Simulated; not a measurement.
# Preparing ZrO2 (P2_1/c) as a host crystal, part 2 of 2

Aim: the runs on the perfect crystal ZrO2 (P2_1/c) that a defect calculation needs first.

Plane-wave PAW DFT, PBEsol; relaxation of the host's cell and atoms; PAW set soft_1 (the session's first sound run).

So far. Step 3 (Dielectric tensors of the host): The principal values of the electronic dielectric tensor are 5.00, 5.46 and 5.47. The principal values of the static dielectric tensor are 16.87, 21.49 and 23.57.

## 4. Defect free supercell relaxed in its symmetry

This cell, the one that will hold the defects, is built from the relaxed host. Its coarser k-points can move the atoms a little, so it is relaxed from the symmetric sites, as the reference for the test of stability.

This step: plane-wave PAW DFT, PBEsol; relaxation of the defect-free supercell in its symmetry; PAW set soft_1.

System of this step: ZrO2 (P2_1/c). The cell holds 96 atoms: 32 Zr and 64 O. Its edges and angles: a = 10.256 Å, b = 10.422 Å, c = 10.592 Å, α = 90.0°, β = 99.6°, γ = 90.0°.

pristine.symmetric/input.yaml reads:

```yaml
crystal:
  lattice:
    - [10.2558166326, 0.0, -0.0142250002]
    - [0.0, 10.4224558418, 0.0]
    - [-1.7533992534, 0.0, 10.4458632085]
  atoms:
    - { symbol: Zr, position: [0.3614241131, 0.478364186, 0.3952631657] }
    - { symbol: Zr, position: [0.3614241131, 0.271635814, 0.1452631656] }
    - { symbol: Zr, position: [0.1385758869, 0.228364186, 0.3547368343] }
    - { symbol: Zr, position: [0.1385758869, 0.021635814, 0.1047368344] }
    - { symbol: O, position: [0.0349890657, 0.0817622649, 0.4206735136] }
    - { symbol: O, position: [0.0349890657, 0.1682377351, 0.1706735136] }
    - { symbol: O, position: [0.2756693928, 0.1288590222, 0.0102436683] }
    - { symbol: O, position: [0.2243306072, 0.3788590222, 0.2397563318] }
    - { symbol: O, position: [0.2756693928, 0.1211409778, 0.2602436682] }
    - { symbol: O, position: [0.2243306072, 0.3711409778, 0.4897563318] }
    - { symbol: O, position: [0.4650109343, 0.3317622649, 0.3293264864] }
    - { symbol: O, position: [0.4650109343, 0.4182377351, 0.0793264864] }
    - { symbol: Zr, position: [0.3614241131, 0.478364186, 0.8952631656] }
    - { symbol: Zr, position: [0.3614241131, 0.271635814, 0.6452631656] }
    - { symbol: Zr, position: [0.1385758869, 0.228364186, 0.8547368343] }
    - { symbol: Zr, position: [0.1385758869, 0.021635814, 0.6047368344] }
    - { symbol: O, position: [0.0349890657, 0.0817622649, 0.9206735136] }
    - { symbol: O, position: [0.0349890657, 0.1682377351, 0.6706735135] }
    - { symbol: O, position: [0.2756693928, 0.1288590222, 0.5102436682] }
    - { symbol: O, position: [0.2243306072, 0.3788590222, 0.7397563318] }
    - { symbol: O, position: [0.2756693928, 0.1211409778, 0.7602436682] }
    - { symbol: O, position: [0.2243306072, 0.3711409778, 0.9897563318] }
    - { symbol: O, position: [0.4650109343, 0.3317622649, 0.8293264865] }
    - { symbol: O, position: [0.4650109343, 0.4182377351, 0.5793264864] }
    - { symbol: Zr, position: [0.3614241131, 0.978364186, 0.3952631657] }
    - { symbol: Zr, position: [0.3614241131, 0.771635814, 0.1452631656] }
    - { symbol: Zr, position: [0.1385758869, 0.728364186, 0.3547368343] }
    - { symbol: Zr, position: [0.1385758869, 0.521635814, 0.1047368344] }
    - { symbol: O, position: [0.0349890657, 0.5817622649, 0.4206735136] }
    - { symbol: O, position: [0.0349890657, 0.6682377351, 0.1706735136] }
[... 60 atom lines left out ...]
    - { symbol: O, position: [0.7756693928, 0.6288590222, 0.5102436682] }
    - { symbol: O, position: [0.7243306072, 0.8788590222, 0.7397563318] }
    - { symbol: O, position: [0.7756693928, 0.6211409778, 0.7602436682] }
    - { symbol: O, position: [0.7243306072, 0.8711409778, 0.9897563318] }
    - { symbol: O, position: [0.9650109343, 0.8317622649, 0.8293264865] }
    - { symbol: O, position: [0.9650109343, 0.9182377351, 0.5793264864] }
basis:
  ecutwfc: 420
  xc_grid: 2
hamiltonian:
  xc: pbesol
  pseudopotentials: { kind: paw, paw: { folder: soft_1 }, xc_functional: pbe }
kpoints:
  mp_grid: { grid: [1, 1, 1] }
scf:
  occupations: { method: fermi_dirac, width: 0.01 }
  max_iter: 100
  lower_state_search: "off"
output:
  forces: true
relax:
  f_tol: 0.015
  max_steps: 60
  escape_saddle: false
checkpoint:
  write: "../pristine.symmetric.run"
  compress: false
  write_wavefunctions: false
  write_every: 100000
```

The run is started by

```console
dft run input.yaml --threads 32 --pin off --max-ram 84787MiB --backend cuda --events-out ev --progress --plain --runs-dir out --max-vram 78GiB
```

Numbers of over 12 decimals in the logs are rounded to 6 here.

Log:

```text
[...]
device memory: the entry about to start is reckoned to put 3.7 GiB on a device that reports 174.1 GiB free (of which the cap on the GPU budget leaves the run 78.0 GiB)
GPU FFT provider: cuFFT
GPU libraries: cuBLAS 13.8.1, cuFFT 12.4.0, cuSOLVER 12.3.2
GPU matrix products: emulated (plane waves: as basis.precision tells), large ones in fixed point in workspaces of 1.00 GiB
Crystal: 96 atoms, lattice volume = 1116.307 Å³
Basis set: ecut = 420 eV, 21833 PW (Γ), exchange–correlation on 144×144×144 points (8 copies of the dense FFT grid, shifted against one another)
Bands: 480, of which v1, the nominal top of the filled ones, is band 384 counted from 1 (383 counted from 0)
Symmetry: 32 space group operations
[...]
k-points: 1
[...]
GPU buffer pool allocated for 373248 grid points (all kernels)
GPU transforms: local potential and band sums: pruned to the plane-wave sphere, on 72×72×72
[...]
SCF iter   1: F=—  HF=-168188.908416 eV  |Δ(HF+E_count)|=         —  Δρ=5.21e-2  dr2=2.77e1  Hψ=1729
[...]
SCF iter   9: F=-168185.457623 eV  HF=-168185.457623 eV  |Δ(HF+E_count)|=   1.11e-5  Δρ=4.83e-6  dr2=2.88e-7  Hψ=1438
SCF 1 converged in 9 iterations: F = -168185.457623 eV  dr2 = 2.88e-7
[...]
relax step   1: F+E_penalty+E_count = -168185.45762338 eV  Δ(F+E_penalty+E_count) = +0.000e0 eV  max|allowed force component| = 1.384e-2 eV/Å  Δτ_max = 0.0000 Å  (9 SCF iters, dr2 threshold 5.63e-6 eV, accepted)
[...]
SCF iter   3: F=-168185.457623 eV  HF=-168185.457623 eV  |Δ(HF+E_count)|=   1.15e-7  Δρ=2.12e-6  dr2=4.31e-8  Hψ=1252
SCF 2 converged in 3 iterations: F = -168185.457623 eV  dr2 = 4.31e-8
relax step   2: F+E_penalty+E_count = -168185.45762342 eV  Δ(F+E_penalty+E_count) = -3.848e-8 eV  max|allowed force component| = 1.384e-2 eV/Å  Δτ_max = 0.0000 Å  (3 SCF iters, accepted)
SCF converged after 3 iterations
Free energy (F): -168185.457623 eV
[...]
Internal energy: -168185.457623 eV  (E = F + TS)
E sigma→0 (E₀):  -168185.457623 eV
Fermi energy:    12.244474 eV
[...]
--- Forces (eV/Å), atoms counted from 1 ---
  atom   1  Zr     0.01168384    -0.01383824     0.00984168
  atom   2  Zr     0.01168384     0.01383824     0.00984168
  atom   3  Zr    -0.01168384    -0.01383824    -0.00984168
  atom   4  Zr    -0.01168384     0.01383824    -0.00984168
  atom   5  O      0.00043025    -0.00131157     0.01136325
  atom   6  O      0.00043025     0.00131157     0.01136325
  [... 90 more lines of this table ...]
  max |Σ_I F_I| component: 1.11e-17 eV/Å
--- Relaxed structure (2 steps of the walk, 2 accepted, 0 SCFs on fresh bases) ---
  F+E_penalty+E_count = -168185.45762342 eV   max|allowed force component| = 1.384e-2 eV/Å
  atoms:
    - { symbol: Zr, position: [0.3614241131, 0.478364, 0.395263] }
    - { symbol: Zr, position: [0.361424, 0.271635814, 0.145263] }
    - { symbol: Zr, position: [0.1385758869, 0.228364, 0.354737] }
    - { symbol: Zr, position: [0.138576, 0.021636, 0.104737] }
    - { symbol: O, position: [0.0349890657, 0.081762, 0.420674] }
    - { symbol: O, position: [0.0349890657, 0.168238, 0.170674] }
  [... 90 more lines of this table ...]
```

Wall time 1.8 s (1 × NVIDIA GB200 with 32 threads of Arm Neoverse V2, shared host); peak memory 1.2 GiB; 5 s of CPU time.

Hardly anything moved in the relaxation; the energy changed by under 0.2 meV an atom.

## 5. Defect free supercell relaxed from displaced atoms

This step: plane-wave PAW DFT, PBEsol; relaxation of the defect-free supercell from random displacements, a test of the host's stability; PAW set soft_1.

pristine.rattled/input.yaml, as its differences from pristine.symmetric/input.yaml of step 4:

```diff
@@ -59,6 +59,6 @@
   f_tol: 0.015
-  max_steps: 60
-  escape_saddle: false
+  max_steps: 120
+  random_displacement: { amplitude: 0.06, seed: 359 }
 checkpoint:
-  write: "../pristine.symmetric.run"
+  write: "../pristine.rattled.run"
   compress: false
```

Log:

```text
[...]
Crystal: 96 atoms, lattice volume = 1116.307 Å³
Basis set: ecut = 420 eV, 21833 PW (Γ), exchange–correlation on 144×144×144 points (8 copies of the dense FFT grid, shifted against one another)
Bands: 480, of which v1, the nominal top of the filled ones, is band 384 counted from 1 (383 counted from 0)
Symmetry: 1 space group operations
k-points: 1
[...]
SCF iter   1: F=—  HF=-168186.943884 eV  |Δ(HF+E_count)|=         —  Δρ=5.29e-2  dr2=2.91e1  Hψ=1724
[...]
SCF iter   2: F=—  HF=-168184.114599 eV  |Δ(HF+E_count)|=    2.83e0  Δρ=3.11e-2  dr2=9.63e0  Hψ=780
[...]
SCF iter  10: F=-168182.933666 eV  HF=-168182.933666 eV  |Δ(HF+E_count)|=   4.61e-7  Δρ=6.91e-6  dr2=5.59e-7  Hψ=1255
SCF 1 converged in 10 iterations: F = -168182.933666 eV  dr2 = 5.59e-7
[...]
relax step   1: F+E_penalty+E_count = -168182.93366607 eV  Δ(F+E_penalty+E_count) = +0.000e0 eV  max|allowed force component| = 1.949e0 eV/Å  Δτ_max = 0.0000 Å  (10 SCF iters, dr2 threshold 5.63e-6 eV, accepted)
[...]
relax step   2: F+E_penalty+E_count = -168184.64610411 eV  Δ(F+E_penalty+E_count) = -1.712e0 eV  max|allowed force component| = 9.668e-1 eV/Å  Δτ_max = 0.1220 Å  (6 SCF iters, dr2 threshold 1.00e-4 eV, accepted)
relax step   3: F+E_penalty+E_count = -168185.45532216 eV  Δ(F+E_penalty+E_count) = -8.092e-1 eV  max|allowed force component| = 4.369e-2 eV/Å  Δτ_max = 0.0830 Å  (6 SCF iters, dr2 threshold 5.84e-5 eV, accepted)
relax step   4: F+E_penalty+E_count = -168185.45533768 eV  Δ(F+E_penalty+E_count) = -1.552e-5 eV  max|allowed force component| = 4.377e-2 eV/Å  Δτ_max = 0.0000 Å  (4 SCF iters, accepted)
[...]
SCF iter   1: F=—  HF=-168185.455135 eV  |Δ(HF+E_count)|=         —  Δρ=5.35e-4  dr2=2.09e-3  Hψ=824
[...]
SCF iter   2: F=—  HF=-168185.454878 eV  |Δ(HF+E_count)|=   2.57e-4  Δρ=2.86e-4  dr2=5.70e-4  Hψ=552
[...]
SCF iter   7: F=-168185.458827 eV  HF=-168185.458827 eV  |Δ(HF+E_count)|=   2.62e-8  Δρ=1.08e-6  dr2=1.21e-8  Hψ=1318
SCF 5 converged in 7 iterations: F = -168185.458827 eV  dr2 = 1.21e-8
[...]
relax step   5: F+E_penalty+E_count = -168185.45882741 eV  Δ(F+E_penalty+E_count) = -3.490e-3 eV  max|allowed force component| = 3.099e-3 eV/Å  Δτ_max = 0.0124 Å  (7 SCF iters, accepted)
SCF converged after 7 iterations
Free energy (F): -168185.458827 eV
[...]
Internal energy: -168185.458827 eV  (E = F + TS)
E sigma→0 (E₀):  -168185.458827 eV
Fermi energy:    12.244989 eV
[...]
--- Forces (eV/Å), atoms counted from 1 ---
  atom   1  Zr     0.00137390    -0.00173739    -0.00028374
  atom   2  Zr    -0.00127120     0.00244175     0.00074420
  atom   3  Zr     0.00010338     0.00217131     0.00024966
  atom   4  Zr    -0.00059877    -0.00019981     0.00052421
  atom   5  O     -0.00131877    -0.00151904    -0.00089007
  atom   6  O      0.00192042    -0.00089354    -0.00068814
  [... 90 more lines of this table ...]
  max |Σ_I F_I| component: 2.22e-5 eV/Å
--- Relaxed structure (5 steps of the walk, 5 accepted, 0 SCFs on fresh bases) ---
  F+E_penalty+E_count = -168185.45882741 eV   max|allowed force component| = 3.099e-3 eV/Å
  atoms:
    - { symbol: Zr, position: [0.361465, 0.478285, 0.395343] }
    - { symbol: Zr, position: [0.361509, 0.271843, 0.145331] }
    - { symbol: Zr, position: [0.138613, 0.228265, 0.354799] }
    - { symbol: Zr, position: [0.138611, 0.021854, 0.104789] }
    - { symbol: O, position: [0.034816, 0.082305, 0.421222] }
    - { symbol: O, position: [0.034795, 0.167821, 0.171234] }
  [... 90 more lines of this table ...]
```

Wall time 3.6 s (1 × NVIDIA GB200 with 32 threads); peak memory 1.1 GiB; 12 s of CPU time.

Step by step:

```
step  energy less that of the first step (eV)  largest force component (eV/Å)
   1                                   0.0000                          1.9490
   2                                  -1.7124                          0.9667
   3                                  -2.5217                          0.0437
   4                                  -2.5217                          0.0438
   5                                  -2.5252                          0.0031
```

The relaxation ends 26 meV an atom lower than the displaced start, with a largest force component of 0.0031 eV/Å.

## 6. Host on a dense mesh

This step: plane-wave PAW DFT, PBEsol; single point of the defect-free host, a test of the k-point sampling; PAW set soft_1.

System of this step: ZrO2 (P2_1/c). It takes space group P2_1/c (No. 14, monoclinic). The conventional cell has a = 5.128 Å, b = 5.211 Å, c = 5.296 Å, α = 90.00°, β = 99.61°, γ = 90.00°. Nearest to Zr lie 7 O at 2.05 to 2.25 Å. O has 3 Zr at 2.05 to 2.15 Å nearest. Nearest to O lie 4 Zr at 2.15 to 2.25 Å. Farther neighbours and most contacts between anions are not listed.

dense/input.yaml reads:

```yaml
crystal:
  lattice:
    - [5.1279083163, 0.0, -0.0071125001]
    - [0.0, 5.2112279209, 0.0]
    - [-0.8766996267, 0.0, 5.2229316043]
  atoms:
    - { symbol: Zr, position: [0.7228482262, 0.956728372, 0.7905263313] }
    - { symbol: Zr, position: [0.7228482262, 0.543271628, 0.2905263313] }
    - { symbol: Zr, position: [0.2771517738, 0.456728372, 0.7094736687] }
    - { symbol: Zr, position: [0.2771517738, 0.043271628, 0.2094736687] }
    - { symbol: O, position: [0.0699781314, 0.1635245298, 0.8413470271] }
    - { symbol: O, position: [0.0699781314, 0.3364754702, 0.3413470271] }
    - { symbol: O, position: [0.5513387855, 0.2577180443, 0.0204873365] }
    - { symbol: O, position: [0.4486612145, 0.7577180443, 0.4795126635] }
    - { symbol: O, position: [0.5513387855, 0.2422819557, 0.5204873365] }
    - { symbol: O, position: [0.4486612145, 0.7422819557, 0.9795126635] }
    - { symbol: O, position: [0.9300218686, 0.6635245298, 0.6586529729] }
    - { symbol: O, position: [0.9300218686, 0.8364754702, 0.1586529729] }
basis:
  ecutwfc: 420
  xc_grid: 2
hamiltonian:
  xc: pbesol
  pseudopotentials: { kind: paw, paw: { folder: soft_1 }, xc_functional: pbe }
kpoints:
  mp_grid: { grid: [6, 6, 6] }
scf:
  occupations: { method: fermi_dirac, width: 0.01 }
  max_iter: 100
  lower_state_search: "off"
checkpoint:
  write: "../dense.run"
  compress: false
  write_wavefunctions: false
  write_every: 100000
```

Log:

```text
[...]
GPU FFT provider: cuFFT
GPU libraries: cuBLAS 13.8.1, cuFFT 12.4.0, cuSOLVER 12.3.2
[...]
Crystal: 12 atoms, lattice volume = 139.538 Å³
Basis set: ecut = 420 eV, 2735 PW (Γ), exchange–correlation on 72×72×72 points (8 copies of the dense FFT grid, shifted against one another)
Bands: 60, of which v1, the nominal top of the filled ones, is band 48 counted from 1 (47 counted from 0)
Symmetry: 4 space group operations
[...]
k-points: 80 of 216
[...]
GPU buffer pool allocated for 46656 grid points (all kernels)
[...]
SCF iter   1: F=—  HF=-21023.644070 eV  |Δ(HF+E_count)|=         —  Δρ=5.20e-2  dr2=3.43e0  Hψ=17641
[...]
SCF iter   9: F=-21023.217648 eV  HF=-21023.217648 eV  |Δ(HF+E_count)|=   1.36e-6  Δρ=4.48e-6  dr2=3.27e-8  Hψ=13022
SCF 1 converged in 9 iterations: F = -21023.217648 eV  dr2 = 3.27e-8
[...]
SCF converged after 9 iterations
Free energy (F): -21023.217648 eV
[...]
Internal energy: -21023.217648 eV  (E = F + TS)
E sigma→0 (E₀):  -21023.217648 eV
Fermi energy:    12.242516 eV
[...]
```

Elapsed: 1.6 s, on 1 × NVIDIA GB200 with 32 threads; peak memory 1 GiB.

## 7. Defect free supercell at the zone centre

The supercell is run at the zone centre, to see how far that sampling misses the dense mesh.

System of this step: ZrO2 (P2_1/c). The cell holds 96 atoms: 32 Zr and 64 O. Cell: a = 10.256 Å, b = 10.422 Å, c = 10.592 Å, α = 90.0°, β = 99.6°, γ = 90.0°.

pristine.sampling_gamma/input.yaml, as its differences from pristine.rattled/input.yaml of step 5:

```diff
@@ -55,10 +55,4 @@
   lower_state_search: "off"
-output:
-  forces: true
-relax:
-  f_tol: 0.015
-  max_steps: 120
-  random_displacement: { amplitude: 0.06, seed: 359 }
 checkpoint:
-  write: "../pristine.rattled.run"
+  write: "../pristine.sampling_gamma.run"
   compress: false
```

Log:

```text
[...]
GPU FFT provider: cuFFT
GPU libraries: cuBLAS 13.8.1, cuFFT 12.4.0, cuSOLVER 12.3.2
[...]
Crystal: 96 atoms, lattice volume = 1116.307 Å³
Basis set: ecut = 420 eV, 21833 PW (Γ), exchange–correlation on 144×144×144 points (8 copies of the dense FFT grid, shifted against one another)
Bands: 480, of which v1, the nominal top of the filled ones, is band 384 counted from 1 (383 counted from 0)
Symmetry: 32 space group operations
[...]
k-points: 1
[...]
GPU buffer pool allocated for 373248 grid points (all kernels)
[...]
SCF iter   1: F=—  HF=-168188.908422 eV  |Δ(HF+E_count)|=         —  Δρ=5.21e-2  dr2=2.77e1  Hψ=1729
[...]
SCF iter  10: F=-168185.457623 eV  HF=-168185.457623 eV  |Δ(HF+E_count)|=   2.63e-7  Δρ=8.47e-7  dr2=8.34e-9  Hψ=1172
SCF 1 converged in 10 iterations: F = -168185.457623 eV  dr2 = 8.34e-9
[...]
SCF converged after 10 iterations
Free energy (F): -168185.457623 eV
[...]
Internal energy: -168185.457623 eV  (E = F + TS)
E sigma→0 (E₀):  -168185.457623 eV
Fermi energy:    12.244472 eV
[...]
```

It took 1.6 s on 1 × NVIDIA GB200 with 32 threads; peak memory 1.1 GiB; 3.3 s of CPU time.

## 8. Summary of results

| Quantity | Value |
| --- | --- |
| primitive cell vectors, lengths | 5.128, 5.211, 5.296 Å |
| electronic dielectric constant | principal values (5.00, 5.46, 5.47) |
| static dielectric constant | principal values (16.87, 21.49, 23.57) |
| gap on the k-mesh of the response run (PBEsol) | 3.63 eV |
| supercell relaxed in its symmetry less the displaced and relaxed one | 0.001 eV |
| energy an atom at the zone centre alone less that on the dense mesh | 0.003 eV |

Step 5: The energy fell by 2.525 eV from the randomly displaced start; against the sites as typed, O84 ends farthest off, by 0.01 Å. The displaced cell ends within 0.01 eV of the symmetric one relaxed in its symmetry, so no lower structure shows in this supercell. The k-mesh can miss the band edges, so this gap is an upper bound at this level. All at zero temperature.

[Logs are printed without paths, hosts, clocks, repeated set-up lines and the standing remarks that a program may print on its own settings, such as how far it seeks lower states.]

[Hosts, paths, dates, database ids (printed as entryN), source tags and the programs' standing remarks are cut or masked in the printed files.]

[Runs of the host that timed out are not shown.]

[For some hosts the program warned that the k-mesh of the response run may be too coarse for force constants and the static dielectric constant; such warnings are not always shown.]
